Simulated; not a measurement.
## CdBr2 (layers cut from the bulk crystal): the gap up the ladder of methods

Which level of theory is worth its cost for the gap of CdBr2 (layers cut from the bulk crystal)?

Main program and level: unnamed code; density functionals, hybrids and G0W0, plane waves, PAW.

## (1) The starting structure

The cell holds 3 atoms: 2 Br and 1 Cd. Cell: a = 3.915 Å, b = 3.915 Å, c = 29.500 Å, α = 90.0°, β = 90.0°, γ = 120.0°. It derives from CdBr2. Vacuum lies along c.

The structure was relaxed with PBEsol-D3(BJ). The runs that relaxed it are not among those shown. The default PAW set here is soft_2. Its files were made with PBE. The Coulomb interaction is cut off across the vacuum.

## (2) PBEsol on the 6×6×1 mesh

The cheap functional maps the bands first; the places of the edges decide which points the dearer methods must see.

This step: DFT, PBEsol, plane waves, PAW.

input.yaml reads:

```yaml
crystal:
  lattice:
    - [3.9154684007, 0.0, 0.0]
    - [-1.9577342004, 3.3908951027, 0.0]
    - [0.0, 0.0, 29.5]
  atoms:
    - { symbol: Br, position: [0.0, 0.0, 0.446605206] }
    - { symbol: Cd, position: [0.3333333333, 0.6666666667, 0.5] }
    - { symbol: Br, position: [0.6666666667, 0.3333333333, 0.553394794] }
  periodic: [true, true, false]
kpoints:
  mp_grid: { grid: [6, 6, 1] }
  band_path:
    path:
      - [0, 0, 0]
      - [0.5, 0, 0]
      - [0.3333333333333, 0.3333333333333, 0]
      - [0, 0, 0]
    npoints: 10
hamiltonian:
  xc: pbesol
scf:
  occupations: { method: fermi_dirac, width: 0.02 }
  n_extra_bands: 5
output:
  eigenvalues: true
  forces: true
  stress: true
  write_density: true
  write_potential: true
  elf: true
  volumetric_format: npy
```

Command:

```sh
dft run input.yaml --threads 4 --pin off --max-ram 17510MiB --backend cpu --events-out ev --progress --plain --runs-dir out
```

Numbers of over 12 decimals in the logs are rounded to 6 here.

The program printed:

```text
scf.n_extra_bands = 5 over 17 filled bands (N_el = 34.0): the run solves 22 bands
Engine: dft, aarch64-unknown-linux-gnu
Pseudopotentials: kind: paw
Pseudopotential: Br, paw, valence charge 7, recommended cutoff 420 eV (normal), Br.paw
Pseudopotential: Cd, paw, valence charge 20, recommended cutoff 420 eV (normal), Cd.paw
Functional definition: PBEsol
  exchange = pbesol_x
  correlation = pbesol_c
Crystal: 3 atoms, lattice volume = 391.670 Å³
Basis set: ecut = 420 eV, 7755 PW (Γ), exchange–correlation on 54×54×400 points (8 copies of the dense FFT grid, shifted against one another)
Bands: 22, of which v1, the nominal top of the filled ones, is band 17 counted from 1 (16 counted from 0)
Symmetry: 12 space group operations
Space group: P-3m1 (ITA 164), of the structure as read, at distance tolerance 7.3e-5 Å
k-points: 7 of 36
Non-local potential: Br, projectors of the file, l = 0: 2, l = 1: 2, l = 2: 2
Non-local potential: Cd, projectors of the file, l = 0: 3, l = 1: 2, l = 2: 2, l = 3: 1
PAW form: soft (Blöchl's): semilocal exchange-correlation on the pseudo side does not see the compensation charge
PAW frozen core: Br, regenerated for the run's functional, and the local potential with it (the file was generated under x = pbe(κ = 0.804, μ = 0.219515), c = pbe(β = 0.066725))
PAW frozen core: Cd, regenerated for the run's functional, and the local potential with it (the file was generated under x = pbe(κ = 0.804, μ = 0.219515), c = pbe(β = 0.066725))
PAW one-centre angular grid: Br, 110 points (default); XC on 64 Gauss nodes
PAW one-centre angular grid: Cd, 590 points (default); XC on 64 Gauss nodes
Initial density: superposition of atomic densities (neutral atoms: chi_scale 0, normalization atom), corrected by the library's trained network
Initial wavefunctions: pseudopotential atomic-orbital guess
Functional: x = pbesol(κ = 0.804, μ = 0.123457), c = pbesol(β = 0.046)
SCF iter   1: F=—  HF=-13659.561285 eV  |F-HF|=—  |Δ(HF+E_count)|=         —  Δρ=1.63e-3  dr2=1.28e-2  ethr=1.77e-3  ⟨swp⟩=18.9  Hψ=1431  notcnv=0
preconditioner: auto → none  [insulator: Δε(μ)=3.325 eV  Ē_g=12.252 eV  σ=0.020 eV  W_gap=1.00  n_scr=16 (ndim 8)  ℏωp=9.6 eV  f_vac=0.768  D(μ)=0.00/eV (n_scr^D=0)  ε∞_Penn≈1.6]
SCF iter   2: F=—  HF=-13659.559873 eV  |F-HF|=—  |Δ(HF+E_count)|=   1.41e-3  Δρ=5.21e-4  dr2=1.22e-3  ethr=3.76e-5  ⟨swp⟩=3.6  Hψ=455  notcnv=0  defer=7
SCF iter   3: F=—  HF=-13659.559858 eV  |F-HF|=—  |Δ(HF+E_count)|=   1.54e-5  Δρ=2.53e-4  dr2=3.98e-4  ethr=3.60e-6  ⟨swp⟩=3.1  Hψ=306  notcnv=0  defer=7
SCF iter   4: F=—  HF=-13659.559855 eV  |F-HF|=—  |Δ(HF+E_count)|=   2.96e-6  Δρ=1.05e-4  dr2=2.11e-5  ethr=1.17e-6  ⟨swp⟩=2.7  Hψ=221  notcnv=0  defer=7
SCF iter   5: F=—  HF=-13659.559852 eV  |F-HF|=—  |Δ(HF+E_count)|=   2.50e-6  Δρ=1.74e-5  dr2=8.41e-7  ethr=6.19e-8  ⟨swp⟩=3.4  Hψ=346  notcnv=0  defer=7
SCF iter   6: F=—  HF=-13659.559853 eV  |F-HF|=—  |Δ(HF+E_count)|=   8.26e-7  Δρ=7.13e-6  dr2=1.69e-7  ethr=2.94e-10  ⟨swp⟩=25.0  Hψ=1765  notcnv=0
SCF iter   7: F=-13659.559853 eV  HF=-13659.559853 eV  |F-HF|=1.11e-9  |Δ(HF+E_count)|=   6.00e-8  Δρ=1.17e-6  dr2=2.72e-9  ethr=2.94e-10  ⟨swp⟩=12.3  Hψ=1268  notcnv=0
SCF 1 converged in 7 iterations: F = -13659.559853 eV  dr2 = 2.72e-9
[...]
NSCF: frozen V_eff on 31 k-points
SCF converged after 7 iterations
Free energy (F): -13659.559853 eV
Harris-Foulkes:  -13659.559853 eV  (|F-HF|=1.11e-9)
Internal energy: -13659.559853 eV  (E = F + TS)
E sigma→0 (E₀):  -13659.559853 eV
Fermi energy:    -5.412004 eV
--- Per-component energies (eV) ---
  E_band       = -952.506259
  E_kinetic    = 771.420435
  E_local      = -52037.696468  (includes V_loc(G=0)·N_el)
  E_nonlocal   = 179.443142
  E_hartree    = 25563.599251
  E_xc         = -697.502283
  E_vxc        = -427.391481  (∫ρ·V_xc dr)
  E_paw        = -8421.250159  (= ΣΔE_a)
  E_vpaw       = -565.477685  (= ΣTr[D̂ρ^β])
  E_aug_tail   = 0.000012  (compensation charges beyond the density's cutoff)
  E_ewald      = 20981.899717
  E_core_change = 0.526500  (= ΣΔE_core)
  E_smearing   = -0.000000  (= −TS)
  E_closure    = 0.000000  (closes the sum)
  Σ components = -13659.559853   (vs F -13659.559853, Δ=0.00e0)
--- Forces (eV/Å), atoms counted from 1 ---
  atom   1  Br    -0.00000000    -0.00000000    -0.03374790
  atom   2  Cd     0.00000000     0.00000000     0.00000000
  atom   3  Br     0.00000000     0.00000000     0.03374790
  max |Σ_I F_I| component: 1.85e-17 eV/Å
--- 2D stress c σ (N/m, compression-positive) ---
        0.598286       0.000000       0.000000
        0.000000       0.598286       0.000000
        0.000000       0.000000       0.000000
  P = ½ c Tr σ = 0.5983 N/m
--- Band table (eV; the first three rows and the last of 7) ---
  k-point 0: bands = [... 13 lower, -7.5651, -7.5651, -7.0970, -7.0970, -3.7458, -1.8499 (-1.8498°), -0.2707 (-0.2802°), -0.1610, ... 1 higher]
  k-point 1: bands = [... 13 lower, -7.9354, -7.8266, -7.7588, -7.1449, -3.0352, -0.9827 (-0.9827°), -0.1691 (-0.1704°), 0.0268, ... 1 higher]
  k-point 2: bands = [... 13 lower, -8.5887, -8.3105, -7.5967, -7.2322, -2.9673, -1.0534, 0.6095 (0.6093°), 0.9201, ... 1 higher]
  k-point 6: bands = [... 13 lower, -9.4581, -9.1787, -7.6421, -7.6421, -2.6607, 0.2222, 0.2222, 2.1261, ... 1 higher]
  ° read free of the cell's end (the report's vacuum.weakly_bound_levels)
```

Elapsed: 2.7 s, on 4 threads of Arm Neoverse V2, shared host; peak memory 0.6 GiB.

The column dr2 measures how far the density is from self-consistency, as an energy; F and HF (Harris–Foulkes) agree once it is small.

Numbers from this step:

```yaml
filled_bands: 17
gap: 3.351 eV
valence_top_at: Γ
conduction_bottom_at: Γ
least_direct_gap: 3.351 eV
cell_height: 29.5 Å
thickness_between_outer_atoms: 3.150 Å
ionisation_potential_top_face: 7.097 eV
electron_affinity_top_face: 3.746 eV
```

The gap is direct, at Γ.

## (3) PBEsol+SOC on the 6×6×1 mesh

Spin-orbit coupling can split or shift the edges; a non-collinear run measures by how much.

This step: DFT, PBEsol with spin-orbit coupling, plane waves, PAW.

input.yaml, the sections that differ from step 2:

```yaml
kpoints:
  mp_grid: { grid: [6, 6, 1] }
  band_path:
    path: [[0.0, 0.0, 0.0], [0.5, 0.0, 0.0], [0.3333333333, 0.3333333333, 0.0]]
    npoints: 1
scf:
  occupations: { method: fixed }
  n_extra_bands: 10
magnetization:
  noncollinear: true
  spin_orbit: true
output:
  eigenvalues: true
  forces: true
  stress: true
# crystal, hamiltonian: as in step 2
```

The program printed:

```text
[...]
non-collinear run that drives no moment, with spin-orbit: no starting moment large enough to seed its density (crystal.atoms[].spin), no starting occupations that ask for one, no magnetisation constraint and no magnetic field, so the semilocal B_xc is pinned to zero
Crystal: 3 atoms, lattice volume = 391.670 Å³
Basis set: ecut = 420 eV, 7755 PW (Γ), exchange–correlation on 54×54×400 points (8 copies of the dense FFT grid, shifted against one another)
Bands: 44, of which v1, the nominal top of the filled ones, is band 34 counted from 1 (33 counted from 0)
Symmetry: 12 space group operations + 12 with time reversal
[...]
k-points: 7 of 36
Projection manifold: j_resolved (fully-relativistic pseudo-atomic orbitals)
[...]
atom   1  Br    -0.00000000    -0.00000000    -0.03439585
  atom   2  Cd     0.00000000     0.00000000     0.00000000
  atom   3  Br     0.00000000     0.00000000     0.03439585
  max |Σ_I F_I| component: 1.85e-17 eV/Å
--- 2D stress c σ (N/m, compression-positive) ---
        0.597294       0.000000       0.000000
        0.000000       0.597294       0.000000
        0.000000       0.000000       0.000000
  P = ½ c Tr σ = 0.5973 N/m
--- Band table (eV; the first three rows and the last of 7) ---
  k-point 0: bands = [... 30 lower, -7.2607, -7.2607, -6.9318, -6.9318, -3.7377, -3.7377, -1.8567 (-1.8567°), -1.8567 (-1.8567°), ... 6 higher]
  k-point 1: bands = [... 30 lower, -7.6520, -7.6520, -7.1126, -7.1126, -3.0282, -3.0282, -0.9941 (-0.9941°), -0.9941 (-0.9941°), ... 6 higher]
  k-point 2: bands = [... 30 lower, -7.6353, -7.6353, -7.1784, -7.1784, -2.9615, -2.9615, -1.0583, -1.0583, ... 6 higher]
  k-point 6: bands = [... 30 lower, -7.6760, -7.6760, -7.5819, -7.5819, -2.6567, -2.6567, 0.1686, 0.1686, ... 6 higher]
  ° read free of the cell's end (the report's vacuum.weakly_bound_levels)
[key lines of the parts left out:]
SCF converged after 8 iterations
Magnetization: |M| = 0.0000 μB,  M = (+0.0000, +0.0000, +0.0000) μB
Free energy (F): -13662.905344 eV
Fermi energy:    -6.931803 eV
```

Run time: 8.9 s. Hardware: 4 threads; peak memory 1.3 GiB.

This step gave:

```
gap                             : 3.194 eV
valence top at                  : Γ
conduction bottom at            : Γ
least direct gap                : 3.194 eV
cell height                     : 29.5 Å
thickness between outer atoms   : 3.150 Å
ionisation potential (top face) : 6.932 eV
electron affinity (top face)    : 3.738 eV
```

The gap stands −0.16 eV against PBEsol.

## (4) HSE06 on the 3×3×1 mesh

HSE06 mixes in a quarter of exact exchange at short range. Exchange couples all pairs of k points, which makes a full band path dear, so levels are read on the mesh and at chosen points.

This step: DFT, HSE06, plane waves, PAW.

input.yaml, as its differences from that of step 3:

```diff
@@ -11,3 +11,3 @@
 kpoints:
-  mp_grid: { grid: [6, 6, 1] }
+  mp_grid: { grid: [3, 3, 1] }
   band_path:
@@ -16,12 +16,7 @@
 hamiltonian:
-  xc: pbesol
+  xc: hse06
 scf:
   occupations: { method: fixed }
-  n_extra_bands: 10
-magnetization:
-  noncollinear: true
-  spin_orbit: true
+  n_extra_bands: 5
 output:
   eigenvalues: true
-  forces: true
-  stress: true
```

The program printed:

```text
[...]
exact exchange: scf.exx.singularity resolves to wigner_seitz, which cuts the screened interaction at the faces of the exchange supercell's Wigner-Seitz cell, so that each pair interacts once, at the shortest of its separations (the periodic images that this leaves out come, for a point-like exchange hole, to about 0.001 eV on a filled level). The cut falls within the interaction's reach, and what an exchange supercel [...]
[...]
Internal energy: -13830.990329 eV  (E = F + TS)
E sigma→0 (E₀):  -13830.990329 eV
Fermi energy:    -7.903954 eV
[...]
--- Band table (eV) ---
  k-point 0: bands = [... 13 lower, -8.3616, -8.3616, -7.9040, -7.9040, -3.2305, -1.3197, -0.2092, -0.1006, ... 1 higher]
  k-point 1: bands = [... 13 lower, -9.4465, -9.1585, -8.4187, -8.0371, -2.4010, -0.5666, 0.8782, 1.0907, ... 1 higher]
  k-point 2: bands = [... 13 lower, -10.3813, -10.0506, -8.4666, -8.4666, -2.0843, 0.7613, 0.7613, 2.6628, ... 1 higher]
  the weakly bound empty levels are not read free of the cell's end (exact_exchange)
[key lines of the parts left out:]
Free energy (F): -13830.990329 eV
```

The job ended after 27 s (4 threads; peak memory 0.99 GiB; 93 s of CPU time).

Numbers from this step:

```yaml
gap: 4.673 eV
valence_top_at: Γ
conduction_bottom_at: Γ
least_direct_gap: 4.673 eV
ionisation_potential_top_face: 7.904 eV
electron_affinity_top_face: 3.230 eV
```

The gap stands +1.32 eV against PBEsol.

## (5) G0W0@PBEsol, 6×6×1 mesh, 466 empty bands, screening to 65 eV

G0W0 replaces the xc potential by the self-energy, built once from these orbitals. Only a window of levels is corrected, while the sums run over the empty bands that the input names.

This step: G0W0 on PBEsol, plane waves, PAW.

input.yaml reads:

```yaml
crystal:
  lattice:
    - [3.9154684007, 0.0, 0.0]
    - [-1.9577342004, 3.3908951027, 0.0]
    - [0.0, 0.0, 29.5]
  atoms:
    - { symbol: Br, position: [0.0, 0.0, 0.446605206] }
    - { symbol: Cd, position: [0.3333333333, 0.6666666667, 0.5] }
    - { symbol: Br, position: [0.6666666667, 0.3333333333, 0.553394794] }
  periodic: [true, true, false]
kpoints:
  mp_grid: { grid: [6, 6, 1] }
hamiltonian:
  xc: pbesol
scf:
  occupations: { method: fixed }
  convergence: { dr2_threshold: 1.0e-10 }
gw:
  n_empty_bands: 466
  ecut_chi: 65.0
  qp_bands: [v2, c2]
  qp_kpoints: band_edges
  screening: { model: contour_deformation }
```

The program printed:

```text
[...]
Crystal: 3 atoms, lattice volume = 391.670 Å³
Basis set: ecut = 420 eV, 7755 PW (Γ)
Bands: 21, of which v1, the nominal top of the filled ones, is band 17 counted from 1 (16 counted from 0)
[... 1 set-up line as in the run before ...]
[...]
k-points: 7 of 36
[...]
1    19     -0.9825    -5.9586    -3.2475   -10.2414  0.8315     0.0683     0.0527  root
[...]
6    16     -7.6421   -20.6727     2.4710   -16.9931  0.7772    -8.8803    -8.8507  root
     6    17     -7.6421   -20.6727     2.4710   -16.9931  0.7772    -8.8803    -8.8507  root
     6    18     -2.6606   -10.4064    -3.3765   -15.1525  0.8104    -1.2653    -1.2911  root
     6    19      0.2223    -6.7471    -3.5403   -11.4669  0.8121     1.4276     1.4018  root
[key lines of the parts left out:]
SCF converged after 8 iterations
Free energy (F): -13659.559979 eV
Fermi energy:    -7.096912 eV
```

The job ended after 2.4 min (4 threads; peak memory 3 GiB; 9.4 min of CPU time).

Numbers from this step:

```yaml
bands_summed: 483
plane_waves_in_the_screening_matrix: 501
g0w0_gap_on_the_mesh: 5.578 eV
k_of_the_valence_top: 0, 0, 0
k_of_the_conduction_bottom: 0, 0, 0
starting_gap_on_the_mesh: 3.351 eV
least_direct_g0w0_gap_on_the_computed_points: 5.578 eV
```

The gap on the mesh goes from 3.35 eV to 5.58 eV, a correction of +2.23 eV. Between the two edge states, bare exchange in place of the xc potential would open the gap by 7.47 eV, and correlation takes back 5.24 eV.

## (6) All levels together

Times are wall times on 4 threads of Arm Neoverse V2, shared host, good to a factor of about two. G0W0 rows are gaps on the mesh, lowered by the amount that the mesh misses the start's edges, a rough step that assumes the same correction there, and left as they are where G0W0 moved an edge. Each GW time includes its own self-consistent start, and the row with a band path holds that path's cost.

| level | mesh | empty bands, cutoff | gap (eV) | least direct gap (eV) | time |
| --- | --- | --- | --- | --- | --- |
| PBEsol | 6×6×1 | - | 3.35 | 3.35 | 2.7 s |
| PBEsol+SOC | 6×6×1 | - | 3.19 | 3.19 | 8.9 s |
| HSE06 | 3×3×1 | - | 4.67 | 4.67 | 27 s |
| G0W0@PBEsol | 6×6×1 | 466, 65 eV | 5.58 | - | 2.4 min |

## (7) Summary of results

| Item | Value |
| --- | --- |
| PBEsol | 3.35 eV |
| PBEsol+SOC | 3.19 eV |
| HSE06 | 4.67 eV |
| G0W0@PBEsol | 5.58 eV (483 bands) |
| how G0W0 is read | gap on the mesh, lowered by the amount that the mesh misses the start's edges, a rough step that assumes the same correction there |
| known limits | not at the basis limit; coarse mesh for a sheet; no spin-orbit coupling |

What this shows: No functional comes within 0.25 eV of G0W0@PBEsol. Of the functionals, HSE06 lies nearest G0W0@PBEsol (−0.90 eV), at 0.18 times its time. Spin-orbit coupling changes the PBEsol gap by −0.16 eV; only rows marked SOC hold it. Bands and cutoff are finite, so the gap is not at the basis limit. The miss can reach some tenths of an eV and take either sign; the mesh is an error of its own. The mesh in the plane is coarse for a sheet; gap and any exciton binding can still move on denser ones.

[Paths, hosts, dates, memory and timing lines, banners, echoed tables and standing remarks are left out of the program output.]

[Logs are printed without paths, hosts, clocks, repeated set-up lines and the standing remarks that a program may print on its own settings, such as how far it seeks lower states.]

[Runs of the session that timed out or met a known fault of the program may be left out.]

[Cells called generated may have been cut or substituted from an entry of the Crystallography Open Database or the Materials Project.]

[Hosts, paths, dates, database ids (printed as entryN), source tags and the programs' standing remarks are cut or masked in the printed files.]
